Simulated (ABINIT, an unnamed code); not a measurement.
# Converging GW for BAs (P6_3mc) in ABINIT, part 2 of 2

Wanted: a converged G0W0 gap of BAs (P6_3mc), or an estimate of the limit.

ABINIT 10.8.3; LDA and many-body steps on it, plane waves. Known limits of the many-body steps: not at the basis limit; no spin-orbit coupling; coarse k mesh.

So far. Step 3 (Screening, 3×3×2 mesh, 46 bands, screening to 76.2 eV): Local fields lower ε∞ by 10 %. On a Γ-centred mesh this coarse the value itself is usually too large, while a short band sum pulls it down. Step 4 (46 bands, 76.2 eV): The gap on the mesh goes from 1.38 eV to 1.69 eV, a correction of +0.31 eV.

### Step 6. 94 bands, 141.5 eV

This step: G0W0 on LDA, plane waves, norm-conserving pseudopotentials.

run.abi reads:

```
acell 3*1.0 Angstrom
rprim 
  3.390934005812 -0.000000000003 0.000000000000
  -1.695467002904 2.936634991591 0.000000000000
  0.000000000000 0.000000000000 5.609546000000
ntypat 2
znucl 5 33
natom 4
typat 1 1 2 2
xred 
  0.333333333333 0.666666666667 0.374676000000
  0.666666666667 0.333333333333 0.874676000000
  0.333333333333 0.666666666667 0.000323000000
  0.666666666667 0.333333333333 0.500323000000
pp_dirpath "pseudos"
pseudos "B.upf, As.upf"
ecut 44
ngkpt 3 3 2
nshiftk 1
shiftk 0 0 0
kptopt 1
chksymbreak 0
istwfk *1
occopt 1
irdwfk 1
optdriver 4
nband 94
gwcalctyp 0
ecutsigx 44
symsigma 1
nkptgw 2
kptgw 
  0.0000000000 0.0000000000 0.0000000000
  0.3333333333 0.3333333333 0.0000000000
bdgw 
  25 29
  24 29
ecuteps 5.2
irdscr 1
ppmodel 1
indata_prefix "in"
outdata_prefix "out"
tmpdata_prefix "tmp"
```

The run is started by

```bash
$ OMP_NUM_THREADS=1 mpirun -n 4 abinit run.abi > log
```

Numbers of over 12 decimals in the logs are rounded to 6 here.

Output:

```text
.Version 10.8.3 of ABINIT. v10.8.2 released Aug 2026.

 Symmetries : space group P6_3 m c (#186); Bravais hP (primitive hexag.)
[... echo of the input left out ...]
== DATASET  1 ==================================================================
-   mpi_nproc: 4, omp_nthreads: 1 (-1 if OMP is not activated)

--- !DatasetInfo
iteration_state: {dtset: 1, }
dimensions: {natom: 4, nkpt: 6, mband: 94, nsppol: 1, nspinor: 1, nspden: 1, mpw: 5275, }
cutoff_energies: {ecut:  44.0, pawecutdg:  -1.0, }
electrons: {nelect:   5.20000000E+01, charge:   0.00000000E+00, occopt:   1.00000000E+00, tsmear:   1.00000000E-02, }

 SIGMA: Calculation of the GW corrections

 Based on a program developped by R.W. Godby, V. Olevano, G. Onida, and L. Reining.
 Incorporated in ABINIT by V. Olevano, G.-M. Rignanese, and M. Torrent.
.Using double precision arithmetic ; gwpc =  8

[... cell and pseudopotentials left out ...]
--------------------------------------------------------------------------------

 ==== K-mesh for the wavefunctions ====
 Number of points in the irreducible wedge :     6
[... list of points left out ...]
 Together with 12 symmetry operations and time-reversal symmetry
 yields    18 points in the full Brillouin Zone.

 ==== Q-mesh for screening function ====
 Number of points in the irreducible wedge :     6
[... list of points left out ...]
 Together with 12 symmetry operations and time-reversal symmetry
 yields    18 points in the full Brillouin Zone.

 vcoul_init : cutoff-mode = AUXILIARY_FUNCTION
 q-points for optical limit:   1
     1)      0.000010    0.000020    0.000030
 setmesh: FFT mesh size selected  =    36x   36x   64
          total number of points  =        82944

 Number of electrons calculated from density =   52.0000; Expected =   52.0000
[...]
number of omega for Sigma on real axis              0
 max omega for Sigma on real axis  [eV]           0.00
 zcut for avoiding poles [eV]                     0.10

 EPSILON^-1 parameters (SCR file):
 dimension of the eps^-1 matrix on file            233
 dimension of the eps^-1 matrix used               233
 number of plane-waves for wavefunctions          5275
 number of bands                                    94
 number of q-points in IBZ                           6
 number of frequencies                               2
 number of real frequencies                          1
 number of imag frequencies                          1

 matrix elements of self-energy operator (all in [eV])

 Perturbative Calculation

--- !SelfEnergy_ee
iteration_state: {dtset: 1, }
kpoint     : [   0.000,    0.000,    0.000, ]
spin       : 1
KS_gap     :    2.029
QP_gap     :    2.708
Delta_QP_KS:    0.680
data: !SigmaeeData |
     Band     E0 <VxcDFT>   SigX SigC(E0)      Z dSigC/dE  Sig(E)    E-E0       E
       25   7.671 -14.446 -15.805   1.508   0.806  -0.240 -14.326   0.121   7.792
       26   7.671 -14.446 -15.805   1.508   0.806  -0.240 -14.326   0.121   7.792
       27   9.700 -13.516  -8.127  -4.395   0.806  -0.241 -12.715   0.800  10.500
[...]
--- !SelfEnergy_ee
iteration_state: {dtset: 1, }
kpoint     : [   0.333,    0.333,    0.000, ]
spin       : 1
KS_gap     :    5.814
QP_gap     :    6.513
Delta_QP_KS:    0.699
data: !SigmaeeData |
     Band     E0 <VxcDFT>   SigX SigC(E0)      Z dSigC/dE  Sig(E)    E-E0       E
[...]
28  13.592 -13.579  -6.965  -5.312   0.785  -0.274 -12.557   1.022  14.614
       29  13.592 -13.579  -6.965  -5.312   0.785  -0.274 -12.557   1.022  14.614

== END DATASET(S) ==============================================================
================================================================================

 -outvars: echo values of variables after computation  --------
           etotal      0.0000000000E+00
            nband          94
             nkpt           6
          spgroup         186
 [... the other variables as echoed above ...]

 Calculation completed.
```

Numbers from this step:

```
G0W0 gap on the points computed              : 1.822 eV
starting gap on the mesh                     : 1.377 eV
k of the valence top                         : 0, 0, 0
k of the conduction bottom                   : 0.3333, 0.3333, 0
Z at the valence top                         : 0.806
Z at the conduction bottom                   : 0.824
least direct G0W0 gap on the computed points : 2.708 eV
```

Against G0W0 in ABINIT (3×3×2 mesh, 46 bands, screening to 76.2 eV, Godby-Needs plasmon pole), the gap moves by +0.131 eV.

### Step 7. Screening, 3×3×2 mesh, 192 bands, screening to 217.7 eV

This step: RPA screening on LDA, plane waves, norm-conserving pseudopotentials.

Changes to run.abi since step 6:

```diff
@@ -25,17 +25,8 @@
 irdwfk 1
-optdriver 4
-nband 94
-gwcalctyp 0
-ecutsigx 44
-symsigma 1
-nkptgw 2
-kptgw 
-  0.0000000000 0.0000000000 0.0000000000
-  0.3333333333 0.3333333333 0.0000000000
-bdgw 
-  25 29
-  24 29
-ecuteps 5.2
-irdscr 1
-ppmodel 1
+optdriver 3
+nband 192
+ecuteps 8
+inclvkb 2
+awtr 1
+symchi 1
 indata_prefix "in"
```

Output:

```text
.Version 10.8.3 of ABINIT. v10.8.2 released Aug 2026.

 Symmetries : space group P6_3 m c (#186); Bravais hP (primitive hexag.)
[... echo of the input left out ...]
== DATASET  1 ==================================================================
-   mpi_nproc: 4, omp_nthreads: 1 (-1 if OMP is not activated)

--- !DatasetInfo
iteration_state: {dtset: 1, }
dimensions: {natom: 4, nkpt: 6, mband: 192, nsppol: 1, nspinor: 1, nspden: 1, mpw: 5275, }
cutoff_energies: {ecut:  44.0, pawecutdg:  -1.0, }
[...]
--------------------------------------------------------------------------------
[... chi0 elements left out ...]
 For q-point:  0.000010 0.000020 0.000030
  dielectric constant =  14.1131
  dielectric constant without local fields =  15.6519

  Average fulfillment of the sum rule on Im[epsilon] for q-point    1 :     49.11  [%]
[... wings left out ...]
  q-point number  2        q = ( 0.333333, 0.000000, 0.000000) [r.l.u.]
--------------------------------------------------------------------------------
[... chi0 elements left out ...]
  Average fulfillment of the sum rule on Im[epsilon] for q-point    2 :     51.46  [%]

 [... 4 further q-points ...]
```

This step gave:

| Property | Result |
| --- | --- |
| ε∞ with local fields, on this mesh, along the program's q direction | 14.11 |
| the same without local fields | 15.65 |
| plasma frequency | 35.83 eV |
| plane waves in the screening matrix | 391 |

### Step 8. 192 bands, 217.7 eV

This step: G0W0 on LDA, plane waves, norm-conserving pseudopotentials.

Changes to run.abi since step 7:

```diff
@@ -25,8 +25,17 @@
 irdwfk 1
-optdriver 3
+optdriver 4
 nband 192
+gwcalctyp 0
+ecutsigx 44
+symsigma 1
+nkptgw 2
+kptgw 
+  0.0000000000 0.0000000000 0.0000000000
+  0.3333333333 0.3333333333 0.0000000000
+bdgw 
+  25 29
+  24 29
 ecuteps 8
-inclvkb 2
-awtr 1
-symchi 1
+irdscr 1
+ppmodel 1
 indata_prefix "in"
```

Output:

```text
.Version 10.8.3 of ABINIT. v10.8.2 released Aug 2026.

 Symmetries : space group P6_3 m c (#186); Bravais hP (primitive hexag.)
[... echo of the input left out ...]
== DATASET  1 ==================================================================
-   mpi_nproc: 4, omp_nthreads: 1 (-1 if OMP is not activated)

--- !DatasetInfo
iteration_state: {dtset: 1, }
dimensions: {natom: 4, nkpt: 6, mband: 192, nsppol: 1, nspinor: 1, nspden: 1, mpw: 5275, }
cutoff_energies: {ecut:  44.0, pawecutdg:  -1.0, }
[...]
Band     E0 <VxcDFT>   SigX SigC(E0)      Z dSigC/dE  Sig(E)    E-E0       E
[...]
28  13.592 -13.579  -6.965  -5.792   0.786  -0.273 -12.933   0.646  14.238
       29  13.592 -13.579  -6.965  -5.792   0.786  -0.273 -12.933   0.646  14.238

== END DATASET(S) ==============================================================
================================================================================

 -outvars: echo values of variables after computation  --------
           etotal      0.0000000000E+00
            nband         192
             nkpt           6
          spgroup         186
 [... the other variables as echoed above ...]

 Calculation completed.
```

This step gave:

```
G0W0 gap on the points computed              : 1.96 eV
starting gap on the mesh                     : 1.377 eV
k of the valence top                         : 0, 0, 0
k of the conduction bottom                   : 0.3333, 0.3333, 0
least direct G0W0 gap on the computed points : 2.714 eV
```

Against G0W0 in ABINIT (3×3×2 mesh, 94 bands, screening to 141.5 eV, Godby-Needs plasmon pole), the gap moves by +0.138 eV.

### Step 9. Side by side

```
                run   mesh  bands  screening cutoff (eV)  DFT gap (eV)  gap on the mesh (eV)  direct (eV)  ε∞ used
  46 bands, 76.2 eV  3×3×2     46                   76.2         1.377                 1.691        2.715    14.11
 94 bands, 141.5 eV  3×3×2     94                  141.5         1.377                 1.822        2.708    14.07
192 bands, 217.7 eV  3×3×2    192                  217.7         1.377                 1.960        2.714    14.11
```

### Step 10. Outcome

| Property | Result |
| --- | --- |
| 46 bands, 76.2 eV | 1.691 eV |
| 94 bands, 141.5 eV | 1.822 eV |
| 192 bands, 217.7 eV | 1.960 eV |
| known limits | not at the basis limit; no spin-orbit coupling; coarse k mesh |

In words: From the first rung to the last the gap moves by +0.27 eV. The steps are not yet shrinking, so no limit is drawn. In the G0W0 runs levels were corrected at 2 k points alone, so a gap called «on the mesh» is the least over those, and an edge elsewhere would be missed. A denser mesh or path gives a starting gap of 1.10 eV: the GW mesh misses a band edge, so its gaps are not the fundamental one. The 3×3×2 mesh is coarse for this cell, which bears on the long-range parts of exchange and screening. The many-body steps are scalar-relativistic: spin-orbit coupling is not in them.

[Paths, hosts, dates, memory and timing lines, banners, echoed tables and standing remarks are left out of the program output.]

[Logs are printed without paths, hosts, clocks, repeated set-up lines and the standing remarks that a program may print on its own settings, such as how far it seeks lower states.]

[Runs of the session that timed out or met a known fault of the program may be left out.]

[Hosts, paths, dates, database ids (printed as entryN), source tags and the programs' standing remarks are cut or masked in the printed files.]

[G0W0 gaps are taken among the corrected bands and points alone; a level outside them can change the order at an edge.]

[Where the unnamed code stands beside ABINIT at settings called matched, ABINIT's density can come from a denser mesh and the files from another edition; pairs whose starting gaps differed by over 0.03 eV were left out, so agreement reads better than it is.]
